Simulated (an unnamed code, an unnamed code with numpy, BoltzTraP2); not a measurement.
# KCrO2: Seebeck coefficient, 300 K against p-type doping, fitted and tested on a withheld row

System: KCrO2, 1 K, 1 Cr and 2 O in the cell, space group R-3m. Cell as run: a = 6.139, b = 6.139, c = 6.139 Å, angles 28.9, 28.9, 28.9°, 4 atoms. From the study “Carriers in KCrO2”.

Method: DFT PBEsol+U, scalar-relativistic, plane waves, PAW (unnamed code). Settings shared by all rows: cutoff 420 eV, Gaussian occupations. Semilocal functionals usually give gaps that are too small, and light masses that are too light along with them. With a net moment the two band edges can belong to opposite spins, so this gap need not be an optical one.

Boltzmann transport in rigid bands with a constant relaxation time, without phonon drag. Mean of the diagonal.

Computed values, one withheld:

```csv
p-type doping (cm⁻³),"Seebeck coefficient, 300 K (μV/K)"
1.000e17,882.6
1.000e18,684.2
3.000e18,?
1.000e19,485.8
3.000e19,391.2
1.000e20,287.8
3.000e20,194.4
1.000e21,97.4
```

What Seebeck coefficient, 300 K should the row at p-type doping = 3.000e18 cm⁻³ hold? Fit a suitable law to the other rows.

**Law.** For a non-degenerate semiconductor the Seebeck coefficient moves by (k/e) ln 10 = 198 μV/K for each decade of carriers, a straight line in log10 n. Only rows with |S| over 200 μV/K (a picked bound, near the onset of degeneracy) and past any maximum of |S| are used. In symbols, S = c0 + c1 log10 n, with Seebeck coefficient, 300 K in μV/K.

**Fit.** Least squares on 5 rows: the means are 18.6954 for log10 n and 546.32 for the value; the sums about the means are Sxx = 5.76362 and Sxy = -1142.95. So c1 = Sxy/Sxx = -198.304 and c0 = 546.32 − c1 × 18.6954 = 4253.7.

```csv
p-type doping (cm⁻³),log10 n,computed,fit,computed − fit
1.000e17,17,882.6,882.53,0.07
1.000e18,18,684.2,684.23,-0.03
1.000e19,19,485.8,485.92,-0.12
3.000e19,19.477,391.2,391.33,-0.13
1.000e20,20,287.8,287.62,0.18
```

The slope is -198 μV/K a decade, 100 % of the non-degenerate 198.

**Prediction.** At p-type doping = 3.000e18 cm⁻³, log10 n = 18.477, so the law predicts 589.64 μV/K. The computed value is 589.5 μV/K, 0.14 below the prediction (under 0.1 % of it). The row lies between fitted rows, so this is an interpolation. The miss is about equal to the rms residual of the fit, 0.12.

Wall times in the study that this comes from, which may hold more runs than are used here (unnamed code, PBEsol+U, spin-polarised, KCrO2, 4 atoms, k-mesh 9×9×9, cutoff 420 eV), all on 2 threads of Intel Xeon Platinum 8559C (Emerald Rapids), shared host:

| run | dense mesh | runs | wall time |
| --- | --- | --- | --- |
| SCF | – | 2 | 5 to 6 s each |
| cell relaxation | – | 2 | 16 to 26 s each |
| SCF, dense-mesh levels and bands, from a saved state | 18×18×18 | 1 | 17 s |
| SCF and states at listed k-points, from a saved state | – | 3 | 4.4 to 6.6 s each |

[Launcher and loader lines and one remark on files are left out of these logs.]

[Logs are printed without paths, hosts, clocks, repeated set-up lines and the standing remarks that a program may print on its own settings, such as how far it seeks lower states.]

[Hosts, paths, dates, database ids (printed as entryN), source tags and the programs' standing remarks are cut or masked in the printed files.]
